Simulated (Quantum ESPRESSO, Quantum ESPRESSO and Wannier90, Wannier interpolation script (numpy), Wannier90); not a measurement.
## Ni: cost and accuracy of the Hall conductivities

Aim: repeat the whole chain for Ni with tighter settings, and see what each step buys.

Calculated with Quantum ESPRESSO and Wannier90; PBE, plane waves, spinors with spin–orbit coupling; Wannier interpolation.

**What experiment says.** Anomalous Hall conductivity: -646 S/cm (counted along the magnetisation); bulk nickel, as quoted in X. Wang, D. Vanderbilt, J. R. Yates and I. Souza, arXiv:0708.0858 (2007), Table II.

Report form: the programs' logs are mostly left out.

### Step 1. Set-up

Symmetry: Fm-3m, No. 225, cubic system. The conventional cell has a = 3.524 Å, b = 3.524 Å, c = 3.524 Å, α = 90.00°, β = 90.00°, γ = 90.00°. Nearest to Ni lie 12 Ni at 2.49 Å.

The cell is taken from the Crystallography Open Database. 

### Step 2. Self-consistent run, Quantum ESPRESSO

Without spin–orbit coupling the anomalous Hall conductivity of a collinear magnet vanishes, so the run uses two-component states. It also sets the energy scale for the windows of the Wannier step. With the coupling on, the direction of the moments lowers the symmetry and decides which components may be finite.

Starting order: parallel moments, majority spin along (0.00, 0.00, 1.00).

The input, scf.in:

```
&control
  calculation = 'scf', prefix = 'w', outdir = './tmp', pseudo_dir = './pseudo'
/
&system
  ibrav = 0, nat = 1, ntyp = 1
  ecutwfc = 74
  occupations = 'smearing', smearing = 'fd', degauss = 0.003675
  nbnd = 29
  noncolin = .true., lspinorb = .true.
  starting_magnetization(1) = 0.083, angle1(1) = 0.0000, angle2(1) = 0.0000
/
&electrons
  conv_thr = 1e-09, mixing_beta = 0.4, mixing_mode = 'plain', electron_maxstep = 100
/
CELL_PARAMETERS angstrom
 0.00000000 1.76193500 1.76193500
 1.76193500 0.00000000 1.76193500
 1.76193500 1.76193500 0.00000000
ATOMIC_SPECIES
 Ni 1.0 Ni.upf
ATOMIC_POSITIONS crystal
 Ni 0.00000000 0.00000000 0.00000000
K_POINTS automatic
 8 8 8 0 0 0
```

Command:

```
> OMP_NUM_THREADS=1 mpirun -n 4 pw.x -nk 4 -in scf.in > scf.out
```

It took 11 s on 4 MPI ranks of Arm Neoverse V2, shared host.

Read from the output:

* Fermi energy: 18.48 eV
* magnetization: 0, 0, 0.7 μB
* absolute magnetization: 0.79 μB

The run ends ferromagnetic, in the typed pattern.

### Step 3. States on the Wannier mesh

This interface needs every point of a uniform mesh, without symmetry, and many empty states for the outer window.

The input, nscf.in:

```
&control
  calculation = 'nscf', prefix = 'w', outdir = './tmp', pseudo_dir = './pseudo', verbosity = 'low'
/
&system
  ibrav = 0, nat = 1, ntyp = 1
  ecutwfc = 74
  occupations = 'smearing', smearing = 'fd', degauss = 0.003675
  nbnd = 46
  noncolin = .true., lspinorb = .true.
  starting_magnetization(1) = 0.083, angle1(1) = 0.0000, angle2(1) = 0.0000
  nosym = .true., noinv = .true.
/
&electrons
  conv_thr = 1e-09, mixing_beta = 0.4, mixing_mode = 'plain', electron_maxstep = 100, diago_full_acc = .true.
/
CELL_PARAMETERS angstrom
 0.00000000 1.76193500 1.76193500
 1.76193500 0.00000000 1.76193500
 1.76193500 1.76193500 0.00000000
ATOMIC_SPECIES
 Ni 1.0 Ni.upf
ATOMIC_POSITIONS crystal
 Ni 0.00000000 0.00000000 0.00000000
K_POINTS crystal
125
 0.0000000000 0.0000000000 0.0000000000 0.00800000
 0.0000000000 0.0000000000 0.2000000000 0.00800000
 0.0000000000 0.0000000000 0.4000000000 0.00800000
 ... (the rest of the uniform mesh)
```

Command:

```
> OMP_NUM_THREADS=1 mpirun -n 4 pw.x -nk 4 -in nscf.in > nscf.out
```

The job ended after 21 s (4 MPI ranks).

### Step 4. Overlaps, projections and spin matrices

Overlaps between neighbouring points give spreads and the position operator; the spin matrices serve the spin current.

The input, pw2wan.in:

```
&inputpp
  outdir = './tmp', prefix = 'w', seedname = 'w'
  write_mmn = .true., write_amn = .true., write_spn = .true., spn_formatted = .true., write_uHu = .true.
/
```

Command:

```
> OMP_NUM_THREADS=1 mpirun -n 4 pw2wannier90.x -in pw2wan.in > pw2wannier90.out
```

Elapsed: 19 s, on 4 MPI ranks; 76 s of CPU time.

### Step 5. Wannier90

The subspace is chosen for smoothness across the zone with the frozen states kept; with no localisation steps the functions are the projections of the trial orbitals on that subspace.

The input, w.win:

```
num_wann = 18
num_bands = 38
exclude_bands = 1-8
dis_win_max = 59.97
dis_froz_max = 20.48
dis_num_iter = 100
dis_conv_tol = 1e-7
dis_mix_ratio = 0.8
num_iter = 0
conv_tol = 1e-6
conv_window = 4
num_print_cycles = 50
guiding_centres = true
spinors = true
spn_formatted = true
write_u_matrices = true
begin projections
f=0.000000,0.000000,0.000000:s;p;d
end projections
begin unit_cell_cart
ang
 0.00000000 1.76193500 1.76193500
 1.76193500 0.00000000 1.76193500
 1.76193500 1.76193500 0.00000000
end unit_cell_cart
begin atoms_frac
Ni 0.00000000 0.00000000 0.00000000
end atoms_frac
mp_grid = 5 5 5
begin kpoints
 0.0000000000 0.0000000000 0.0000000000
 0.0000000000 0.0000000000 0.2000000000
 0.0000000000 0.0000000000 0.4000000000
 ... (the rest of the uniform mesh)
end kpoints
```

Command:

```
> OMP_NUM_THREADS=1 mpirun -n 4 wannier90.x w > wannier90.out
```

Read from the output:

* gauge-invariant spread: 9.732 Å²
* diagonal spread: 4.05e-5 Å²
* off-diagonal spread: 8.743 Å²
* total spread: 18.47 Å²

Interpolated by postw90 (geninterp) along a path through the zone, the model misses the run's bands near the Fermi energy by 32 meV r.m.s. (284 meV at most).

### Step 6. Sums over the zone

The Berry curvature peaks sharply where spin–orbit coupling splits states near the Fermi energy, so the sum is repeated on finer meshes, and a temperature smooths the occupation step.

A script takes Wannier90's subspace and gauge as they are, with no iterations of its own, and reads the exact spin matrices. Pairs of states closer than 0.02 eV are damped in the spin and orbital sums (the key broadening serves the optics alone). Meshes are rounded to multiples of the Wannier mesh, and the results are averaged over the point group, which imposes its zeros and equalities. The key l_leaves_out drops the listed p shells from the orbital operator. Vectors are given as (σ_yz, σ_zx, σ_xy). The axis is that of the majority spin, which the programs print as a positive magnetization (up less down electrons); the magnetic moment of electrons points against their spin, so papers that count along it give the other sign.

The input, berry.in:

```
seed = w
model = wannier90
reduce_mesh = true
fermi_energy = 18.48486
temperature = 100
threads = 4
electrons = 10
moments = -0.000 0.000 0.738
meshes = 50 50 50  105 105 105  155 155 155
outer_window = 9.16 59.97
frozen_window = 9.16 20.48
l_leaves_out = 2  # p shells of the metals
broadening = 0.1
plane = -0.5 -0.0 -0.5  1 0 0  0 0 1
plane_points = 61
node_window = 0.2
node_mesh = 14
```

Command:

```
> python berry.py berry.in
```

Run time: 74 s. Hardware: 4 threads; peak memory 0.19 GiB.

The model follows the run's bands within 1.5 eV of the Fermi energy to 32 meV r.m.s. and 284 meV at worst, inside the 50 and 400 meV that were set as limits.

On the meshes from coarse to fine the Hall conductivity along the spin axis at 100 K reads 2378, 2437 and 2425 S/cm. The last step changes it by under 1 %, so at the Fermi energy the sum has settled for this model.

On the meshes from coarse to fine the spin Hall component z:xy at 100 K reads 1386, 1350 and 1369 (hbar/e) S/cm. The last step changes it by about 1 %, so at the Fermi energy the sum has settled for this model.

T = 100 K, mesh [155, 155, 155]. Table of anomalous Hall conductivity, xy by shift of the Fermi energy, zero at the neutral filling:

| shift of the Fermi energy (eV) | anomalous Hall conductivity, xy (S/cm) |
| --- | --- |
| -1.50 | -1618 |
| -1.35 | -388 |
| -1.20 | -693 |
| -1.05 | -1556 |
| -0.95 | -1866 |
| -0.80 | -3306 |
| -0.65 | -2199 |
| -0.50 | -587 |
| -0.35 | -282 |
| -0.20 | 129 |
| -0.05 | 1586 |
| 0.00 | 2425 |
| 0.05 | 2267 |
| 0.20 | 1399 |
| 0.35 | 689 |
| 0.50 | 290 |
| 0.65 | 193 |
| 0.80 | 140 |
| 0.95 | 106 |
| 1.05 | 90.4 |
| 1.20 | 72.7 |
| 1.35 | 59.9 |
| 1.50 | 50.2 |

T = 100 K, mesh [155, 155, 155]. The spin Hall conductivity, z:xy by shift of the Fermi energy, zero at the neutral filling:

| shift of the Fermi energy (eV) | spin Hall conductivity, z:xy ((hbar/e) S/cm) |
| --- | --- |
| -1.50 | -712 |
| -1.35 | -634 |
| -1.20 | -212 |
| -1.05 | -87.5 |
| -0.95 | 300 |
| -0.80 | 1592 |
| -0.65 | 531 |
| -0.50 | 252 |
| -0.35 | 268 |
| -0.20 | 406 |
| -0.05 | 977 |
| 0.00 | 1369 |
| 0.05 | 1353 |
| 0.20 | 986 |
| 0.35 | 475 |
| 0.50 | 255 |
| 0.65 | 192 |
| 0.80 | 155 |
| 0.95 | 129 |
| 1.05 | 116 |
| 1.20 | 100 |
| 1.35 | 88.2 |
| 1.50 | 78.3 |

### Step 7. Self-consistent run, Quantum ESPRESSO

The chain is run anew with the cutoff, the self-consistent mesh, the Wannier mesh and the top of the frozen window raised together, so their effects aren't told apart.

Starting order: parallel moments, majority spin along (0.00, 0.00, 1.00).

Edit scf.in of step 2 so:

```diff
@@ -5,3 +5,3 @@
   ibrav = 0, nat = 1, ntyp = 1
-  ecutwfc = 74
+  ecutwfc = 83
   occupations = 'smearing', smearing = 'fd', degauss = 0.003675
@@ -23,2 +23,2 @@
 K_POINTS automatic
- 8 8 8 0 0 0
+ 10 10 10 0 0 0
```

Command:

```
> OMP_NUM_THREADS=1 mpirun -n 4 pw.x -nk 4 -in scf.in > scf.out
```

It took 26 s on 4 MPI ranks; 1.7 min of CPU time.

Numbers from this step:

```yaml
fermi_energy: 18.50 eV
magnetization: 0, 0, 0.72 μB
absolute_magnetization: 0.82 μB
```

The run ends ferromagnetic, in the typed pattern.

Against the run before, the free energy moves by -343 meV an atom.

### Step 8. Wannier90

Wannier90 is run for this member, with no localisation steps.

Edit w.win of step 5 so:

```diff
@@ -3,4 +3,4 @@
 exclude_bands = 1-8
-dis_win_max = 59.97
-dis_froz_max = 20.48
+dis_win_max = 59.91
+dis_froz_max = 21.5
 dis_num_iter = 100
@@ -28,7 +28,7 @@
 end atoms_frac
-mp_grid = 5 5 5
+mp_grid = 7 7 7
 begin kpoints
  0.0000000000 0.0000000000 0.0000000000
- 0.0000000000 0.0000000000 0.2000000000
- 0.0000000000 0.0000000000 0.4000000000
+ 0.0000000000 0.0000000000 0.1428571429
+ 0.0000000000 0.0000000000 0.2857142857
  ... (the rest of the uniform mesh)
```

Command:

```
> OMP_NUM_THREADS=1 mpirun -n 4 wannier90.x w > wannier90.out
```

This step gave:

```
gauge-invariant spread : 10.50 Å²
diagonal spread        : 4.12e-5 Å²
off-diagonal spread    : 9.628 Å²
total spread           : 20.13 Å²
```

Interpolated by postw90 (geninterp) along a path through the zone, the model misses the run's bands near the Fermi energy by 18 meV r.m.s. (181 meV at most).

### Step 9. Berry-phase sums

The same sums are made on Wannier90's model.

The input, berry.in:

```
seed = w
model = wannier90
reduce_mesh = true
fermi_energy = 18.50480
temperature = 100
threads = 4
electrons = 10
moments = 0.000 -0.000 0.764
meshes = 49 49 49  105 105 105  154 154 154
outer_window = 9.16 59.91
frozen_window = 9.16 21.5
l_leaves_out = 2  # p shells of the metals
broadening = 0.1
plane = -0.5 -0.0 -0.5  1 0 0  0 0 1
plane_points = 61
node_window = 0.2
node_mesh = 14
```

Command:

```
> python berry.py berry.in
```

Run time: 85 s. Hardware: 4 threads; peak memory 0.39 GiB.

The model follows the run's bands within 1.5 eV of the Fermi energy to 18 meV r.m.s. and 181 meV at worst, inside the 50 and 400 meV that were set as limits.

On the meshes from coarse to fine the Hall conductivity along the spin axis at 100 K reads 2415, 2390 and 2387 S/cm. The last step changes it by under 1 %, so at the Fermi energy the sum has settled for this model.

On the meshes from coarse to fine the spin Hall component z:xy at 100 K reads 1368, 1349 and 1365 (hbar/e) S/cm. The last step changes it by about 1 %, so at the Fermi energy the sum has settled for this model.

### Step 10. SCF on spinors, Quantum ESPRESSO

Starting order: parallel moments, majority spin along (0.00, 0.00, 1.00).

Edit scf.in of step 7 so:

```diff
@@ -5,3 +5,3 @@
   ibrav = 0, nat = 1, ntyp = 1
-  ecutwfc = 83
+  ecutwfc = 98
   occupations = 'smearing', smearing = 'fd', degauss = 0.003675
@@ -23,2 +23,2 @@
 K_POINTS automatic
- 10 10 10 0 0 0
+ 13 13 13 0 0 0
```

Command:

```
> OMP_NUM_THREADS=1 mpirun -n 4 pw.x -nk 4 -in scf.in > scf.out
```

Elapsed: 57 s, on 4 MPI ranks.

This step gave:

```
Fermi energy           : 18.49 eV
magnetization          : 0, 0, 0.63 μB
absolute magnetization : 0.73 μB
```

The run ends ferromagnetic, in the typed pattern.

Against the run before, the free energy moves by -38 meV an atom.

### Step 11. Wannier90

Edit w.win of step 8 so:

```diff
@@ -3,4 +3,4 @@
 exclude_bands = 1-8
-dis_win_max = 59.91
-dis_froz_max = 21.5
+dis_win_max = 59.89
+dis_froz_max = 22.49
 dis_num_iter = 100
@@ -28,7 +28,7 @@
 end atoms_frac
-mp_grid = 7 7 7
+mp_grid = 8 8 8
 begin kpoints
  0.0000000000 0.0000000000 0.0000000000
- 0.0000000000 0.0000000000 0.1428571429
- 0.0000000000 0.0000000000 0.2857142857
+ 0.0000000000 0.0000000000 0.1250000000
+ 0.0000000000 0.0000000000 0.2500000000
  ... (the rest of the uniform mesh)
```

Command:

```
> OMP_NUM_THREADS=1 mpirun -n 4 wannier90.x w > wannier90.out
```

Wannier90's subspace iteration was stopped at its cap, which is common practice; the check of the interpolation is the first test of the model.

This step gave:

```yaml
gauge_invariant_spread: 10.67 Å²
diagonal_spread: 1.91e-4 Å²
off_diagonal_spread: 9.672 Å²
total_spread: 20.34 Å²
```

Interpolated by postw90 (geninterp) along a path through the zone, the model misses the run's bands near the Fermi energy by 7.8 meV r.m.s. (57 meV at most).

### Step 12. Berry-phase sums

The input, berry.in:

```
seed = w
model = wannier90
reduce_mesh = true
fermi_energy = 18.49384
temperature = 100
threads = 4
electrons = 10
moments = -0.000 -0.000 0.674
meshes = 48 48 48  104 104 104  152 152 152
outer_window = 9.16 59.89
frozen_window = 9.16 22.49
l_leaves_out = 2  # p shells of the metals
broadening = 0.1
plane = -0.5 -0.0 -0.5  1 0 0  0 0 1
plane_points = 61
node_window = 0.2
node_mesh = 14
```

Command:

```
> python berry.py berry.in
```

Wall time 89 s (4 threads); peak memory 0.5 GiB.

The model follows the run's bands within 1.5 eV of the Fermi energy to 7.8 meV r.m.s. and 57 meV at worst, inside the 50 and 400 meV that were set as limits.

On the meshes from coarse to fine the Hall conductivity along the spin axis at 100 K reads 2341, 2442 and 2467 S/cm. The last step changes it by about 1 %, so at the Fermi energy the sum has settled for this model.

On the meshes from coarse to fine the spin Hall component z:xy at 100 K reads 1376, 1401 and 1394 (hbar/e) S/cm. The last step changes it by under 1 %, so at the Fermi energy the sum has settled for this model.

### Step 13. The runs together

| run | Hall conductivity along the spin axis (S/cm) | spin Hall conductivity ((hbar/e) S/cm) | miss along the path near the Fermi energy, r.m.s. (eV) |
| --- | --- | --- | --- |
| 1006.8 eV, SCF 8×8×8, Wannier 5×5×5 | 2425 | 1369 | 0.0318 |
| 1129.3 eV, SCF 10×10×10, Wannier 7×7×7 | 2387 | 1365 | 0.0177 |
| 1333.4 eV, SCF 13×13×13, Wannier 8×8×8 | 2467 | 1394 | 0.0078 |

The runs together. The anomalous Hall conductivity by shift of the Fermi energy, zero at the neutral filling:

| shift of the Fermi energy (eV) | 1006.8 eV, SCF 8×8×8, Wannier 5×5×5 (S/cm) | 1129.3 eV, SCF 10×10×10, Wannier 7×7×7 (S/cm) | 1333.4 eV, SCF 13×13×13, Wannier 8×8×8 (S/cm) |
| --- | --- | --- | --- |
| -1.50 | -1618 | -1451 | -1239 |
| -1.40 | -865 | -537 | -896 |
| -1.30 | -510 | -561 | -62.1 |
| -1.20 | -693 | -723 | -457 |
| -1.10 | -1339 | -1173 | -907 |
| -1.00 | -1678 | -1749 | -1150 |
| -0.90 | -2013 | -2386 | -1556 |
| -0.80 | -3306 | -2702 | -2662 |
| -0.65 | -2199 | -1405 | -2792 |
| -0.55 | -728 | -556 | -1214 |
| -0.45 | -475 | -321 | -486 |
| -0.35 | -282 | -84 | -192 |
| -0.25 | -21.9 | 249 | 147 |
| -0.15 | 386 | 861 | 689 |
| -0.05 | 1586 | 2311 | 2243 |
| 0.00 | 2425 | 2387 | 2467 |
| 0.05 | 2267 | 1927 | 1873 |
| 0.15 | 1456 | 1342 | 1481 |
| 0.25 | 1218 | 1020 | 1004 |
| 0.35 | 689 | 621 | 592 |
| 0.45 | 343 | 314 | 304 |
| 0.55 | 250 | 236 | 226 |
| 0.65 | 193 | 186 | 176 |
| 0.80 | 140 | 137 | 128 |
| 0.90 | 116 | 115 | 106 |
| 1.00 | 98 | 97.3 | 89.6 |
| 1.10 | 84 | 83.7 | 76.7 |
| 1.20 | 72.7 | 72.7 | 66.4 |
| 1.30 | 63.7 | 63.7 | 58.1 |
| 1.40 | 56.4 | 56.2 | 49.7 |
| 1.50 | 50.2 | 49.9 | 44.7 |

### Step 14. Outcome

| Quantity | Value |
| --- | --- |
| Hall conductivity along the spin axis, 1006.8 eV, SCF 8×8×8, Wannier 5×5×5 | 2425 S/cm |
| Hall conductivity along the spin axis, 1129.3 eV, SCF 10×10×10, Wannier 7×7×7 | 2387 S/cm |
| Hall conductivity along the spin axis, 1333.4 eV, SCF 13×13×13, Wannier 8×8×8 | 2467 S/cm |

From the first to the last of the runs compared the Hall conductivity along the spin axis goes from 2425 to 2467 S/cm; the last two runs agree within 4 %. The spin Hall value goes 1369 → 1365 → 1394. The net moment goes 0.70 → 0.72 → 0.63 μB, and the miss along the path 32 → 18 → 7.8 meV. Only the intrinsic part is computed; wherever there are carriers, scattering adds side-jump and skew parts of either sign. The typed magnetic state was kept.

Computed beside measured (counted along the magnetisation):

| run | computed (S/cm) | measured | ratio |
| --- | --- | --- | --- |
| 1006.8 eV, SCF 8×8×8, Wannier 5×5×5 | -2425 | -646 | 3.75 |
| 1129.3 eV, SCF 10×10×10, Wannier 7×7×7 | -2387 | -646 | 3.70 |
| 1333.4 eV, SCF 13×13×13, Wannier 8×8×8 | -2467 | -646 | 3.82 |

Verdict: The last run gives 3.82 of the measured value, a clear miss. The cited paper computes -2203 S/cm itself, close to the value here, so the miss is not peculiar to this run. The direction of the moments in the measurement isn't matched here. Measured values hold side-jump and skew-scattering parts, disorder and temperature, and differ between samples; the intrinsic part is sensitive to where the functional puts states near the Fermi energy.

[Logs and program files are shortened in this print: banners, set-up blocks, solver, clock and traceback lines can be left out without a mark of their own.]

[Logs are printed without paths, hosts, clocks, repeated set-up lines and the standing remarks that a program may print on its own settings, such as how far it seeks lower states.]

[Hosts, paths, dates, database ids (printed as entryN), source tags and the programs' standing remarks are cut or masked in the printed files.]

[Where a cell is said to come from a database of computed structures, the database is the Materials Project.]

[Lattice constants of own cells that a recipe calls measured were typed without a cited source.]

[This study's Quantum ESPRESSO runs used version 7.5.]
